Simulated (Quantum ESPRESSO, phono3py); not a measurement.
# Phonon transport in KI (Fm-3m) with pw.x and phono3py, part 3 of 11

Wanted: κ(T) of KI with its sensitivity to mesh, solver and scattering.

Measurements to reproduce:
- thermal conductivity 2.6 W/m/K near room temperature (given in “Combining the AFLOW GIBBS and Elastic Libraries to efficiently and robustly screen thermo-mechanical properties of solids”, 2017, arXiv:1611.05714)
- thermal conductivity 2.6 W/m/K near room temperature (given in “Predicting the lattice thermal conductivity of solids by solving the Boltzmann transport equation: AFLOW - AAPL an automated, accurate and efficient framework”, 2017, arXiv:1611.05481)

Quantum ESPRESSO 7.5 and phono3py 4.10.0; DFT PBE, scalar-relativistic, plane waves, GBRV ultrasoft pseudopotentials.

So far. Step 2 (A first coarse run): The start is under 0.12 GPa at this level and looks like an insulator or semiconductor on this mesh. Step 3 (Finding the static equilibrium): After the last step pw.x solved the final cell once more on a basis chosen for it, which moves the energy without moving the atoms. The relaxed cell has a = 7.085 Å (conventional setting).

## (4) Self-consistent run

A tight ground state at this cell gives the energy of this member; its pressure is the stress at this cutoff, which can carry an offset from the finite basis.

scf.in reads:

```
 &control
    calculation='scf',
    prefix='x',
    outdir='./tmp',
    pseudo_dir='./pseudo',
    tprnfor=.true.,
    tstress=.true.,
 /
 &system
    ibrav=0,
    nat=2,
    ntyp=2,
    ecutwfc=40.0,
    ecutrho=240.0,
    occupations='fixed',
    nbnd=10,
 /
 &electrons
    conv_thr=1.0d-12,
    mixing_beta=0.7,
    electron_maxstep=100,
 /
ATOMIC_SPECIES
 K      39.0983  K.upf
 I     126.9045  I.upf
CELL_PARAMETERS angstrom
     0.000000000    3.542440749    3.542440749
     3.542440749    0.000000000    3.542440749
     3.542440749    3.542440749    0.000000000
ATOMIC_POSITIONS crystal
 K      0.000000000   0.000000000   0.000000000
 I      0.500000000   0.500000000   0.500000000
K_POINTS automatic
 8 8 8 0 0 0
```

Command:

```bash
$ OMP_NUM_THREADS=1 mpirun -n 8 pw.x -nk 8 -in scf.in > scf.out
```

What it wrote:

```text
[banner, memory and clock lines left out]
Program PWSCF v.7.5

     Message from routine setup:
     using ibrav=0 with symmetry is DISCOURAGED, use correct ibrav instead

     G-vector sticks info

     bravais-lattice index     =            0
     lattice parameter (alat)  =       9.4671  a.u.
     unit-cell volume          =     599.9767 (a.u.)^3
     number of atoms/cell      =            2
     number of atomic types    =            2
     number of electrons       =        16.00
     number of Kohn-Sham states=           10
     kinetic-energy cutoff     =      40.0000  Ry
     charge density cutoff     =     240.0000  Ry
     scf convergence threshold =      1.0E-12
     mixing beta               =       0.7000
     number of iterations used =            8  plain     mixing
     Exchange-correlation= SLA  PW   PBE  PBE
                           (   1   4   3   4   0   0   0)

     celldm(1)=   9.467089  celldm(2)=   0.000000  celldm(3)=   0.000000
     celldm(4)=   0.000000  celldm(5)=   0.000000  celldm(6)=   0.000000

     crystal axes: (cart. coord. in units of alat)
               a(1) = (   0.000000   0.707107   0.707107 )
               a(2) = (   0.707107   0.000000   0.707107 )
               a(3) = (   0.707107   0.707107   0.000000 )

     reciprocal axes: (cart. coord. in units 2 pi/alat)
               b(1) = ( -0.707107  0.707107  0.707107 )
               b(2) = (  0.707107 -0.707107  0.707107 )
               b(3) = (  0.707107  0.707107 -0.707107 )

     PseudoPot. # 1 for K  read from file:
     ./pseudo/K.upf
     Pseudo is Ultrasoft + core correction, Zval =  9.0
     Using radial grid of  841 points,  6 beta functions with:
                l(1) =   0
                l(2) =   0
                l(3) =   1
                l(4) =   1
                l(5) =   2
                l(6) =   2
     Q(r) pseudized with  6 coefficients,  rinner =    1.500   1.500   1.500
                                                       1.500   1.500

     PseudoPot. # 2 for I  read from file:
     ./pseudo/I.upf
     Pseudo is Ultrasoft + core correction, Zval =  7.0
     Using radial grid of  893 points,  6 beta functions with:
                l(1) =   0
                l(2) =   0
                l(3) =   1
                l(4) =   1
                l(5) =   2
                l(6) =   2
     Q(r) pseudized with  8 coefficients,  rinner =    1.500   1.500   1.500
                                                       1.500   1.500

     atomic species   valence    mass     pseudopotential
     K                 9.00    39.09830     K ( 1.00)
     I                 7.00   126.90450     I ( 1.00)

     48 Sym. Ops., with inversion, found

   Cartesian axes

     site n.     atom                  positions (alat units)
         1        K      tau(   1) = (   0.0000000   0.0000000   0.0000000  )
         2        I      tau(   2) = (   0.7071068   0.7071068   0.7071068  )

     number of k points=    29
                       cart. coord. in units 2pi/alat
        k(    1) = (   0.0000000   0.0000000   0.0000000), wk =   0.0039062
        k(    2) = (   0.0883883   0.0883883  -0.0883883), wk =   0.0312500
        k(    3) = (   0.1767767   0.1767767  -0.1767767), wk =   0.0312500
        k(    4) = (   0.2651650   0.2651650  -0.2651650), wk =   0.0312500
        k(    5) = (  -0.3535534  -0.3535534   0.3535534), wk =   0.0156250
        k(    6) = (   0.1767767   0.0000000   0.0000000), wk =   0.0234375
        k(    7) = (   0.2651650   0.0883883  -0.0883883), wk =   0.0937500
        k(    8) = (   0.3535534   0.1767767  -0.1767767), wk =   0.0937500
        k(    9) = (  -0.2651650  -0.4419417   0.4419417), wk =   0.0937500
        k(   10) = (  -0.1767767  -0.3535534   0.3535534), wk =   0.0937500
        k(   11) = (  -0.0883883  -0.2651650   0.2651650), wk =   0.0937500
        k(   12) = (   0.0000000  -0.1767767   0.1767767), wk =   0.0468750
        k(   13) = (   0.3535534   0.0000000   0.0000000), wk =   0.0234375
        k(   14) = (   0.4419417   0.0883883  -0.0883883), wk =   0.0937500
        k(   15) = (  -0.1767767  -0.5303301   0.5303301), wk =   0.0937500
        k(   16) = (  -0.0883883  -0.4419417   0.4419417), wk =   0.0937500
[...]
k(   22) = (   0.3535534   0.1767767   0.0000000), wk =   0.0937500
        k(   23) = (  -0.2651650  -0.4419417   0.6187184), wk =   0.1875000
        k(   24) = (  -0.1767767  -0.3535534   0.5303301), wk =   0.0937500
        k(   25) = (  -0.1767767  -0.5303301   0.7071068), wk =   0.0937500
        k(   26) = (  -0.0883883  -0.4419417   0.6187184), wk =   0.1875000
        k(   27) = (   0.0000000  -0.3535534   0.5303301), wk =   0.0937500
        k(   28) = (  -0.7071068   0.1767767  -0.0000000), wk =   0.0468750
        k(   29) = (  -0.7071068   0.3535534   0.0000000), wk =   0.0234375

     Dense  grid:    37509 G-vectors     FFT dimensions: (  48,  48,  48)

     Smooth grid:    20395 G-vectors     FFT dimensions: (  40,  40,  40)

     Check: negative core charge=   -0.000002

     Initial potential from superposition of free atoms

     starting charge      15.4965, renormalised to      16.0000
     Starting wfcs are   12 randomized atomic wfcs

     per-process dynamical memory:    39.4 Mb

     Self-consistent Calculation

     iteration #  1     ecut=    40.00 Ry     beta= 0.70
     Davidson diagonalization with overlap
     ethr =  1.00E-02,  avg # of iterations =  5.3

     Threshold (ethr) on eigenvalues was too large:
     Diagonalizing with lowered threshold

     Davidson diagonalization with overlap
     ethr =  5.76E-04,  avg # of iterations =  3.3

     total energy              =    -122.82962154 Ry
     estimated scf accuracy    <       0.08629306 Ry

     iteration #  2     ecut=    40.00 Ry     beta= 0.70
     Davidson diagonalization with overlap
     ethr =  5.39E-04,  avg # of iterations =  2.7

     total energy              =    -122.85702719 Ry
     estimated scf accuracy    <       0.00705915 Ry

     iteration #  3     ecut=    40.00 Ry     beta= 0.70
     Davidson diagonalization with overlap
     ethr =  4.41E-05,  avg # of iterations =  9.8

     total energy              =    -122.85927221 Ry
     estimated scf accuracy    <       0.00079140 Ry

     iteration #  4     ecut=    40.00 Ry     beta= 0.70
     Davidson diagonalization with overlap
     ethr =  4.95E-06,  avg # of iterations =  7.1

     total energy              =    -122.85967325 Ry
     estimated scf accuracy    <       0.00027867 Ry

     iteration #  5     ecut=    40.00 Ry     beta= 0.70
     Davidson diagonalization with overlap
[...]
estimated scf accuracy    <       0.00000024 Ry

     iteration #  9     ecut=    40.00 Ry     beta= 0.70
     Davidson diagonalization with overlap
     ethr =  1.53E-09,  avg # of iterations =  2.7

     total energy              =    -122.85970574 Ry
     estimated scf accuracy    <       0.00000016 Ry

     iteration # 10     ecut=    40.00 Ry     beta= 0.70
     Davidson diagonalization with overlap
     ethr =  1.01E-09,  avg # of iterations =  3.5

     total energy              =    -122.85970581 Ry
     estimated scf accuracy    <       0.00000001 Ry

     iteration # 11     ecut=    40.00 Ry     beta= 0.70
     Davidson diagonalization with overlap
     ethr =  7.99E-11,  avg # of iterations =  6.7

     total energy              =    -122.85970582 Ry
     estimated scf accuracy    <          5.8E-09 Ry

     iteration # 12     ecut=    40.00 Ry     beta= 0.70
     Davidson diagonalization with overlap
     ethr =  3.65E-11,  avg # of iterations =  1.4

     total energy              =    -122.85970582 Ry
     estimated scf accuracy    <          8.6E-09 Ry

     iteration # 13     ecut=    40.00 Ry     beta= 0.70
     Davidson diagonalization with overlap
     ethr =  3.65E-11,  avg # of iterations =  3.1

     total energy              =    -122.85970582 Ry
     estimated scf accuracy    <          2.5E-10 Ry

     iteration # 14     ecut=    40.00 Ry     beta= 0.70
     Davidson diagonalization with overlap
     ethr =  1.56E-12,  avg # of iterations =  8.9

     total energy              =    -122.85970582 Ry
     estimated scf accuracy    <          1.6E-10 Ry

     iteration # 15     ecut=    40.00 Ry     beta= 0.70
     Davidson diagonalization with overlap
     ethr =  9.85E-13,  avg # of iterations =  1.3

     total energy              =    -122.85970582 Ry
     estimated scf accuracy    <          8.0E-11 Ry

     iteration # 16     ecut=    40.00 Ry     beta= 0.70
     Davidson diagonalization with overlap
     ethr =  5.02E-13,  avg # of iterations =  2.7

     total energy              =    -122.85970582 Ry
     estimated scf accuracy    <          7.5E-12 Ry

     iteration # 17     ecut=    40.00 Ry     beta= 0.70
     Davidson diagonalization with overlap
     ethr =  1.00E-13,  avg # of iterations =  5.2

     total energy              =    -122.85970582 Ry
     estimated scf accuracy    <          1.3E-12 Ry

     iteration # 18     ecut=    40.00 Ry     beta= 0.70
     Davidson diagonalization with overlap
     ethr =  1.00E-13,  avg # of iterations =  1.1

     End of self-consistent calculation

          k = 0.0000 0.0000 0.0000 (  2637 PWs)   bands (ev):

   -27.2220 -10.7019 -10.7019 -10.7019  -9.1905   1.3004   1.3004   1.3004
     5.2445   7.8100

          k = 0.0884 0.0884-0.0884 (  2601 PWs)   bands (ev):

   -27.2217 -10.7240 -10.7019 -10.7019  -9.1495   1.0477   1.2480   1.2480
     5.6232   7.7366

          k = 0.1768 0.1768-0.1768 (  2569 PWs)   bands (ev):

   -27.2210 -10.7750 -10.7022 -10.7022  -9.0537   0.5523   1.1279   1.1279
     6.3378   7.8717

          k = 0.2652 0.2652-0.2652 (  2563 PWs)   bands (ev):

   -27.2203 -10.8218 -10.7029 -10.7029  -8.9612   0.1498   1.0156   1.0156
     6.7199   8.5699

          k =-0.3536-0.3536 0.3536 (  2536 PWs)   bands (ev):

   -27.2200 -10.8395 -10.7029 -10.7029  -8.9236   0.0003   0.9711   0.9711
     6.8159   8.9918

          k = 0.1768 0.0000 0.0000 (  2585 PWs)   bands (ev):

   -27.2216 -10.7244 -10.7038 -10.7038  -9.1408   0.9862   1.2358   1.2358
     5.7210   7.4464

          k = 0.2652 0.0884-0.0884 (  2578 PWs)   bands (ev):

   -27.2210 -10.7585 -10.7057 -10.7043  -9.0748   0.6427   1.1259   1.1445
     6.3141   7.3143

          k = 0.3536 0.1768-0.1768 (  2559 PWs)   bands (ev):

   -27.2204 -10.7997 -10.7063 -10.7055  -8.9926   0.2860   0.9811   1.0337
     6.7998   7.8137

          k =-0.2652-0.4419 0.4419 (  2554 PWs)   bands (ev):

   -27.2199 -10.8243 -10.7079 -10.7052  -8.9414   0.0894   0.8936   0.9661
     6.9909   8.5262

          k =-0.1768-0.3536 0.3536 (  2562 PWs)   bands (ev):

   -27.2200 -10.8205 -10.7100 -10.7033  -8.9495   0.1278   0.9068   0.9759
     7.0017   8.5040

          k =-0.0884-0.2652 0.2652 (  2571 PWs)   bands (ev):

   -27.2206 -10.7903 -10.7100 -10.7014  -9.0123   0.3875   1.0145   1.0588
     6.7568   7.7883

          k = 0.0000-0.1768 0.1768 (  2593 PWs)   bands (ev):

   -27.2213 -10.7505 -10.7067 -10.7008  -9.0953   0.7627   1.1615   1.1721
     6.1145   7.5782

          k = 0.3536 0.0000 0.0000 (  2557 PWs)   bands (ev):

   -27.2207 -10.7547 -10.7097 -10.7097  -9.0632   0.5302   1.0983   1.0983
     6.5687   6.8409

          k = 0.4419 0.0884-0.0884 (  2564 PWs)   bands (ev):

   -27.2201 -10.7697 -10.7128 -10.7119  -9.0262   0.3690   0.9628   1.0194
     6.7441   7.1344

          k =-0.1768-0.5303 0.5303 (  2554 PWs)   bands (ev):

   -27.2197 -10.7859 -10.7189 -10.7107  -8.9855   0.2851   0.7672   0.9545
[...]
k =-0.0884-0.4419 0.4419 (  2564 PWs)   bands (ev):

   -27.2197 -10.7955 -10.7241 -10.7073  -8.9645   0.2724   0.6833   0.9386
[...]
k = 0.0000-0.3536 0.3536 (  2570 PWs)   bands (ev):

[...]
k = 0.5303-0.0000 0.0000 (  2562 PWs)   bands (ev):

[...]
k =-0.0884-0.6187 0.6187 (  2554 PWs)   bands (ev):

[...]
k = 0.0000-0.5303 0.5303 (  2574 PWs)   bands (ev):

[...]
k =-0.7071 0.0000 0.0000 (  2538 PWs)   bands (ev):

[...]
k = 0.3536 0.1768 0.0000 (  2560 PWs)   bands (ev):

   -27.2205 -10.7767 -10.7129 -10.7045  -9.0261   0.4292   1.0043   1.0457
     6.8879   7.1894

          k =-0.2652-0.4419 0.6187 (  2562 PWs)   bands (ev):

   -27.2199 -10.7954 -10.7171 -10.7069  -8.9784   0.2682   0.8394   0.9555
     7.1983   7.8339

          k =-0.1768-0.3536 0.5303 (  2560 PWs)   bands (ev):

   -27.2197 -10.8030 -10.7173 -10.7091  -8.9589   0.2111   0.7653   0.9202
     7.3331   8.1479

          k =-0.1768-0.5303 0.7071 (  2541 PWs)   bands (ev):

   -27.2197 -10.7662 -10.7191 -10.7155  -9.0124   0.3422   0.8715   0.9053
     6.8098   7.4676

          k =-0.0884-0.4419 0.6187 (  2559 PWs)   bands (ev):

   -27.2195 -10.7666 -10.7281 -10.7177  -8.9925   0.4078   0.6579   0.8564
     7.1856   7.9785

          k = 0.0000-0.3536 0.5303 (  2557 PWs)   bands (ev):

   -27.2196 -10.7791 -10.7280 -10.7125  -8.9783   0.3744   0.6443   0.8792
     7.6972   8.1796

          k =-0.7071 0.1768-0.0000 (  2564 PWs)   bands (ev):

   -27.2194 -10.7405 -10.7341 -10.7220  -9.0230   0.3886   0.8218   0.8222
     6.6728   7.4497

          k =-0.7071 0.3536 0.0000 (  2580 PWs)   bands (ev):

   -27.2194 -10.7490 -10.7316 -10.7316  -8.9954   0.5838   0.5838   0.7111
     7.7680   7.9194

     highest occupied, lowest unoccupied level (ev):     1.3004    5.2445

!    total energy              =    -122.85970582 Ry
     estimated scf accuracy    <          2.5E-14 Ry

     The total energy is the sum of the following terms:
     one-electron contribution =     -29.92720296 Ry
     hartree contribution      =      19.36899241 Ry
     xc contribution           =     -57.52768200 Ry
     ewald contribution        =     -54.77381327 Ry

     convergence has been achieved in  18 iterations

     Forces acting on atoms (cartesian axes, Ry/au):

     atom    1 type  1   force =     0.00000000    0.00000000    0.00000000
     atom    2 type  2   force =     0.00000000    0.00000000    0.00000000

     Total force =     0.000000     Total SCF correction =     0.000000

     Computing stress (Cartesian axis) and pressure

          total   stress  (Ry/bohr**3)                   (kbar)     P=        0.20
   0.00000133  -0.00000000   0.00000000            0.20       -0.00        0.00
  -0.00000000   0.00000133   0.00000000           -0.00        0.20        0.00
   0.00000000   0.00000000   0.00000133            0.00        0.00        0.20

     XML data file, charge density, pseudopotentials, collected wavefunctions
```

Elapsed: 8.1 s, on 8 MPI ranks of Arm Neoverse V1, shared host; 64 s of CPU time.

This step gave:

- pressure: 0.02 GPa

On a basis chosen for the relaxed cell the pressure is 0.02 GPa, small enough for phonons.

(Continued in part 4 of 11.)

[Logs are printed without paths, hosts, clocks, repeated set-up lines and the standing remarks that a program may print on its own settings, such as how far it seeks lower states.]

[Hosts, paths, dates, database ids (printed as entryN), source tags and the programs' standing remarks are cut or masked in the printed files.]

[A step with changed settings may run another functional than the one named; its input shows which.]

[Of the runs on displaced cells, only some may be shown.]
